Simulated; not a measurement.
## Where V_O puts its levels in the gap of ZrO2 (P2_1/c)

Wanted: the transition levels of a vacancy in ZrO2 (P2_1/c), from a cell of 192 host atoms with 1 O taken out.

Method: place-levels on PBEsol runs: charge-transition levels and formation energies with image-charge correction and potential alignment at the atomic sites; PAW set soft_1.

### Step 1. The starting structure

The cell holds 191 atoms: 64 Zr and 127 O. Its edges and angles: a = 14.860 Å, b = 13.458 Å, c = 14.622 Å, α = 63.7°, β = 65.4°, γ = 61.9°. It derives from ZrO2 (space group P2_1/c). Nearest the centre at fractional (0.484, 0.437, 0.598): Zr30 at 2.05 Å, Zr96 at 2.06 Å, Zr79 at 2.15 Å, O85 at 2.54 Å, O166 at 2.58 Å, O35 at 2.80 Å, O178 at 2.80 Å, O140 at 2.83 Å.

The host's dielectric constants go in as inputs: principal values (5.00, 5.46, 5.47) for the electrons alone, principal values (16.87, 21.49, 23.56) with the ions, computed on the host (DFPT, PBEsol).

The cell's shortest repeat is 13.5 Å.

### Step 2. What was run first

Levels follow from differences of total energies between charge states, each relaxed by itself.

Each atom starts 0.04 Å or so off its site in a random direction. Forces are taken at the zone centre alone. The cell holds 1 electron fewer than the neutral one, with a uniform background that keeps it neutral on the whole. The electron count is odd, so at least one spin is unpaired; this run locks the moment at 1 μB.

One of the inputs; charge, spin and start change from state to state.

Contents of qp1_M1.relax/input.yaml:

```yaml
crystal:
  lattice:
    - [-0.87669963, 5.21122792, 5.2229316]
    - [4.25120869, 0.0, 5.2158191]
    - [5.12790832, 5.21122792, -0.0071125]
  atoms:
    - { symbol: Zr, position: [0.012203, 0.778323, 0.944525] }
    - { symbol: Zr, position: [0.512203, 0.278323, 0.444525] }
    - { symbol: Zr, position: [0.055475, 0.235051, 0.487797] }
    - { symbol: Zr, position: [0.555475, 0.735051, 0.987797] }
    - { symbol: Zr, position: [0.444525, 0.264949, 0.012203] }
    - { symbol: Zr, position: [0.944525, 0.764949, 0.512203] }
    - { symbol: Zr, position: [0.487797, 0.721677, 0.555475] }
    - { symbol: Zr, position: [0.987797, 0.221677, 0.055475] }
    - { symbol: O, position: [0.467447, 0.3739, 0.696078] }
    - { symbol: O, position: [0.967447, 0.8739, 0.196078] }
    - { symbol: O, position: [0.303922, 0.037425, 0.032553] }
    - { symbol: O, position: [0.803922, 0.537425, 0.532553] }
    - { symbol: O, position: [0.363433, 0.657054, 0.894285] }
    - { symbol: O, position: [0.863433, 0.157054, 0.394285] }
    - { symbol: O, position: [0.394285, 0.085228, 0.363433] }
    - { symbol: O, position: [0.894285, 0.585228, 0.863433] }
    - { symbol: O, position: [0.105715, 0.414772, 0.136567] }
    - { symbol: O, position: [0.605715, 0.914772, 0.636567] }
    - { symbol: O, position: [0.136567, 0.842946, 0.605715] }
    - { symbol: O, position: [0.636567, 0.342946, 0.105715] }
    - { symbol: O, position: [0.196078, 0.462575, 0.467447] }
    - { symbol: O, position: [0.696078, 0.962575, 0.967447] }
    - { symbol: O, position: [0.032553, 0.1261, 0.803922] }
    - { symbol: O, position: [0.532553, 0.6261, 0.303922] }
  supercell: [2, 2, 2]
  defects: [{ vacancy: 33 }]
total_charge: 1
basis:
  ecutwfc: 420
  xc_grid: 2
hamiltonian:
  xc: pbesol
  pseudopotentials: { kind: paw, paw: { folder: soft_1 }, xc_functional: pbe }
kpoints:
  mp_grid: { grid: [1, 1, 1] }
magnetization:
  spin_polarized: true
  initial_magnetization: 1
  spin_locking: { lock_magnetization: hard }
scf:
  occupations: { method: fixed }
  max_iter: 100
output:
  forces: true
  charged_corrections:
    epsilon: [[5.4, 0.0, 0.17], [0.0, 5.46, 0.0], [0.17, 0.0, 5.07]]
    static_epsilon: [[23.33, 0.0, 1.23], [0.0, 21.49, 0.0], [1.23, 0.0, 17.1]]
    defect_position: [0.483723, 0.43695, 0.598039]
relax:
  f_tol: 0.02
  max_steps: 60
  random_displacement: { amplitude: 0.04, seed: 2317 }
checkpoint:
  write: "../qp1_M1.relax.run"
  compress: false
  write_wavefunctions: true
  write_every: 100000
```

Started as:

```sh
dft run input.yaml --threads 32 --pin off --max-ram 84787MiB --backend cuda --events-out ev --progress --plain --runs-dir out --max-vram 78GiB
```

The relaxed structure is kept and the sampling changed to a 2×2×2 shifted mesh.

The run of this state that the levels use, under PBEsol:

Contents of qp1_M1.mesh/input.yaml:

```yaml
crystal:
  checkpoint: "../qp1_M1.relax.run"
  host: checkpoint
total_charge: 1
basis:
  ecutwfc: 420
  xc_grid: 2
hamiltonian:
  xc: pbesol
  pseudopotentials: { kind: paw, paw: { folder: soft_1 }, xc_functional: pbe }
kpoints:
  mp_grid: { grid: [2, 2, 2], shift: [0.5, 0.5, 0.5] }
magnetization:
  spin_polarized: true
  initial_magnetization: 1
  spin_locking: { lock_magnetization: hard }
scf:
  occupations: { method: fixed }
  max_iter: 100
output:
  forces: true
  charged_corrections:
    epsilon: [[5.4, 0.0, 0.17], [0.0, 5.46, 0.0], [0.17, 0.0, 5.07]]
    static_epsilon: [[23.33, 0.0, 1.23], [0.0, 21.49, 0.0], [1.23, 0.0, 17.1]]
    defect_position: [0.483723, 0.43695, 0.598039]
  eigenvalues: true
checkpoint:
  read: "../qp1_M1.relax.run"
  write: "../qp1_M1.mesh.run"
  compress: false
  write_wavefunctions: false
  write_every: 100000
```

Relaxations under PBEsol at the zone centre alone; times on 1 × NVIDIA GB200 with 32 threads of Arm Neoverse V2, shared host:

| charge | moment (μB) | occupations | outcome | steps | largest displacement against the far atoms (Å) | time |
| --- | --- | --- | --- | --- | --- | --- |
| 0 | 0 | fixed | converged | 8 | 0.09 | 11 s |
| +1 | 1 | fixed | converged | 5 | 0.18 | 11 s |

Single points under PBEsol at a 2×2×2 shifted mesh; times on 1 × NVIDIA GB200 with 32 threads of Arm Neoverse V2, shared host:

| charge | moment (μB) | occupations | outcome | time |
| --- | --- | --- | --- | --- |
| 0 | 0 | fixed | converged | 5.8 s |
| +1 | 1 | fixed | converged | 10 s |

Distances (Å) from the ideal centre to the nearest atoms after relaxation with PBEsol:

| charge | moment (μB) | 1. | 2. | 3. | 4. | 5. | 6. |
| --- | --- | --- | --- | --- | --- | --- | --- |
| 0 | 0 | Zr 2.02 | Zr 2.06 | Zr 2.17 | O 2.46 | O 2.53 | O 2.73 |
| +1 | 1 | Zr 2.16 | Zr 2.16 | Zr 2.23 | O 2.37 | O 2.51 | O 2.66 |

### Step 3. Placing the levels, PBEsol, the zone centre alone

qp1_M1.gamma/input.yaml, as its differences from qp1_M1.mesh/input.yaml of step 2:

```diff
@@ -11,3 +11,3 @@
 kpoints:
-  mp_grid: { grid: [2, 2, 2], shift: [0.5, 0.5, 0.5] }
+  mp_grid: { grid: [1, 1, 1] }
 magnetization:
@@ -28,3 +28,3 @@
   read: "../qp1_M1.relax.run"
-  write: "../qp1_M1.mesh.run"
+  write: "../qp1_M1.gamma.run"
   compress: false
```

Wall time 2.7 s (1 × NVIDIA GB200 with 32 threads of Arm Neoverse V2, shared host); peak memory 2.4 GiB; 7.6 s of CPU time.

Contents of levels.gamma.yaml:

```yaml
host:
  run: host.gamma.run
states: [q0.gamma.run, qp1_M1.gamma.run]
geometry_from:
  q0.gamma.run: q0.relax.run
  qp1_M1.gamma.run: qp1_M1.relax.run
  host.gamma.run: host.relax.run
chemical_potentials:
  O:
    energy: -558.291301
    dataset: <sha256 of the dataset>
```

Started as:

```sh
dft place-levels levels.gamma.yaml -- --threads 32 --pin off --max-ram 84787MiB --backend cuda --max-vram 78GiB
```

Numbers of over 12 decimals in the logs are rounded to 6 here.

The log of the run:

```text
(+1/0) 3.028 eV above the valence edge, 0.568 eV under the conduction edge
formation energy of charge +1: +3.209 eV with the Fermi level at the valence edge
formation energy of charge 0: +6.237 eV with the Fermi level at the valence edge
  edges by pbesol, gap 3.596 eV; the host is sampled to repeats of 13.46 Å
[... the lines on each state left out ...]
```

Wall time 0.24 s (32 threads).

Under PBEsol the gap is 3.60 eV, (+1/0) 3.03 eV.

### Step 4. Placing the levels, PBEsol, one point at (¼, ¼, ¼)

The energy is taken again at one point at (¼, ¼, ¼), on the same structure.

qp1_M1.quarter/input.yaml, as its differences from qp1_M1.gamma/input.yaml of step 3:

```diff
@@ -11,3 +11,3 @@
 kpoints:
-  mp_grid: { grid: [1, 1, 1] }
+  mp_grid: { grid: [1, 1, 1], shift: [0.25, 0.25, 0.25] }
 magnetization:
@@ -26,5 +26,7 @@
   eigenvalues: true
+  eigenstates: { localisation: true }
+  efg: {}
 checkpoint:
   read: "../qp1_M1.relax.run"
-  write: "../qp1_M1.gamma.run"
+  write: "../qp1_M1.quarter.run"
   compress: false
```

Elapsed: 12 s, on 1 × NVIDIA GB200 with 32 threads; peak memory 2.8 GiB; 3.2 min of CPU time.

Contents of levels.quarter.yaml:

```yaml
host:
  run: host.quarter.run
states: [q0.quarter.run, qp1_M1.quarter.run]
geometry_from:
  q0.quarter.run: q0.relax.run
  qp1_M1.quarter.run: qp1_M1.relax.run
  host.quarter.run: host.relax.run
chemical_potentials:
  O:
    energy: -558.291301
    dataset: <sha256 of the dataset>
```

Started as:

```sh
dft place-levels levels.quarter.yaml -- --threads 32 --pin off --max-ram 84787MiB --backend cuda --max-vram 78GiB
```

The log of the run:

```text
(+1/0) 3.029 eV above the valence edge, 0.567 eV under the conduction edge
formation energy of charge +1: +3.210 eV with the Fermi level at the valence edge
formation energy of charge 0: +6.239 eV with the Fermi level at the valence edge
  edges by pbesol, gap 3.596 eV; the host is sampled to repeats of 14.62 Å
[... the lines on each state left out ...]
```

Wall time 0.27 s (32 threads).

Under PBEsol the gap is 3.60 eV, (+1/0) 3.03 eV; the stage before (PBEsol, at other k-points) gave a gap of 3.60 eV and levels within 0.00 eV of these.

### Step 5. Levels against the band edges, PBEsol, a 2×2×2 shifted mesh

A charged cell interacts with its images and the background, and its potential has another zero than the host's. place-levels removes the first by a point-charge model, screened by the static dielectric constant since the ions have relaxed around the charge, and the second by comparing potentials at atoms far from the defect.

The host is a run of the defect-free crystal in the same cutoffs, grids and k-points, so that basis and sampling errors cancel in part in the differences. The host is run in a cell of 24 atoms on a matching mesh. Its band edges are searched through the zone by a band path, so the gap is smaller than, or equal to, that on the mesh. Chemical potentials are energies per atom of O (O2 molecule), run with the same functional and cutoff.

Contents of levels.mesh.yaml:

```yaml
host:
  run: host.mesh.run
states: [q0.mesh.run, qp1_M1.mesh.run]
geometry_from:
  q0.mesh.run: q0.relax.run
  qp1_M1.mesh.run: qp1_M1.relax.run
  host.mesh.run: host.relax.run
chemical_potentials:
  O:
    energy: -558.291301
    dataset: <sha256 of the dataset>
```

Started as:

```sh
dft place-levels levels.mesh.yaml -- --threads 32 --pin off --max-ram 84787MiB --backend cuda --max-vram 78GiB
```

The log of the run:

```text
(+1/0) 3.028 eV above the valence edge, 0.568 eV under the conduction edge
formation energy of charge +1: +3.209 eV with the Fermi level at the valence edge
formation energy of charge 0: +6.237 eV with the Fermi level at the valence edge
  edges by pbesol, gap 3.596 eV; the host is sampled to repeats of 29.24 Å
  the defect's cells are sampled to repeats of 29.24 Å, like sampling
  charge +1: -335820.4248 eV with its correction of +0.033 eV, at epsilon [[23.33, 0, 1.23], [0, 21.49, 0], [1.23, 0, 17.1]], aligned at sites: -0.0445 eV, mean over 86 atomic sites at or beyond 6.73 Å from the defect at [0.4837, 0.4370, 0.5980], with [...]
  charge 0: +0.000 eV for its dipole among its images, +0.000 omitted
  of states[1] (qp1_M1.mesh.run): how wide its charge is, is not read beside other atoms or cores, and a band state would take no correction. [...]
```

It took 0.29 s on 32 threads.

Under PBEsol the gap is 3.60 eV, (+1/0) 3.03 eV; the stage before (PBEsol, at other k-points) gave a gap of 3.60 eV and levels within 0.00 eV of these.

Levels between the charges placed, in eV above the valence top:

|  | gap (eV) | (+1/0) |
| --- | --- | --- |
| PBEsol | 3.60 | 3.03 |

Corrections by state:

| charge | moment (μB) | image terms and alignment (eV) | band filling (eV) | ε used | over the lowest of its charge, as the program ranks them, band filling apart (eV) |
| --- | --- | --- | --- | --- | --- |
| +1 | 1.0 | 0.033 | - | principal values (16.87, 21.49, 23.56) | 0.000 |
| 0 | 0.0 | 0.000 | - | - | 0.000 |

From the program's caveats on the states, each cut to its opening words:

- charge +1 (1 μB): how wide its charge is, is not read beside other atoms or cores, and a band state would take no correction
- charge +1 (1 μB): flagged: stability check not made

The host's formation energy from the elements is -3.521 eV per atom; it sets how far the chemical potentials can move.

Limit set by the element alone; other compounds of these elements are not counted. Chemical potentials from the elements' reference states: O 0.00 eV, Zr -10.56 eV. Formation energy by charge state (O-rich; gap 3.60 eV):

| charge | at valence top (eV) | at conduction bottom (eV) | correction included (eV) |
| --- | --- | --- | --- |
| +1 | 3.21 | 6.80 | 0.03 |
| 0 | 6.24 | 6.24 | 0.00 |

Fermi level (eV), lowest formation energy (eV) and a bar from the least value:
```
     0.00       3.21 
     0.33       3.54 ###
     0.65       3.86 ######
     0.98       4.19 ##########
     1.31       4.52 #############
     1.63       4.84 ################
     1.96       5.17 ###################
     2.29       5.50 #######################
     2.62       5.82 ##########################
     2.94       6.15 #############################
     3.27       6.24 ##############################
     3.60       6.24 ##############################
```

Limit set by the element alone; other compounds of these elements are not counted. Chemical potentials from the elements' reference states: Zr 0.00 eV, O -5.28 eV. Formation energies (Zr-rich), with the Fermi level at the valence top and at the conduction bottom (gap 3.60 eV):

| charge | at valence top (eV) | at conduction bottom (eV) | correction included (eV) |
| --- | --- | --- | --- |
| +1 | -2.07 | 1.52 | 0.03 |
| 0 | 0.95 | 0.95 | 0.00 |

Fermi level (eV), lowest formation energy (eV) and a bar from the least value:
```
     0.00      -2.07 
     0.33      -1.75 ###
     0.65      -1.42 ######
     0.98      -1.09 ##########
     1.31      -0.77 #############
     1.63      -0.44 ################
     1.96      -0.11 ###################
     2.29       0.22 #######################
     2.62       0.54 ##########################
     2.94       0.87 #############################
     3.27       0.95 ##############################
     3.60       0.95 ##############################
```

### Step 6. Side by side

Levels between neighbouring charges, in eV above each run's own valence top:

|  | gap (eV) | (+1/0) | GPU time a state at this stage (restarts are quicker than cold starts) |
| --- | --- | --- | --- |
| PBEsol, zone centre alone | 3.60 | 3.03 | 2.4 s |
| PBEsol, (¼, ¼, ¼) | 3.60 | 3.03 | 8.5 s |
| PBEsol, 2×2×2 shifted mesh | 3.60 | 3.03 | 8.1 s |

### Step 7. Outcome

| Item | Value |
| --- | --- |
| gap of the host | 3.60 eV (PBEsol) |
| level (plus 1/0) | 3.03 eV above the valence top |
| lowest of the charges placed, just above the valence top (0.02 eV) | +1 |
| lowest of the charges placed, just below the conduction bottom (0.02 eV) | 0 |
| lowest formation energy at mid-gap of the charges run, O-rich | 5.01 eV |
| lowest formation energy at mid-gap of the charges run, Zr-rich | -0.28 eV |

**Reading.** Of the charges placed (0 and +1), the lowest changes at 3.03 eV (+1/0) above the valence top, in a gap of 3.60 eV. Charges above +1 and below 0 were not placed, so these runs say nothing of levels that involve them. States placed: +1 at 1 μB; 0 at 0 μB. Other spin states or structures, where not listed, weren't placed. Keep in mind: PBEsol makes the gap too small and tends to spread out bound carriers; where a gas molecule sets a chemical potential or the host's formation energy, its binding is uncorrected.

[Logs are printed without paths, hosts, clocks, repeated set-up lines and the standing remarks that a program may print on its own settings, such as how far it seeks lower states.]

[Hosts, paths, dates, database ids (printed as entryN), source tags and the programs' standing remarks are cut or masked in the printed files.]

[Where a table of states has a column of steps, it counts the stored structures, which are thinned; the runs took as many ionic steps or more.]

[A defect's name tells the site on which it was built; relaxed atoms can leave that site.]

[For some hosts the program warned that the k-mesh of the response run may be too coarse for force constants and the static dielectric constant; such warnings are not shown here.]
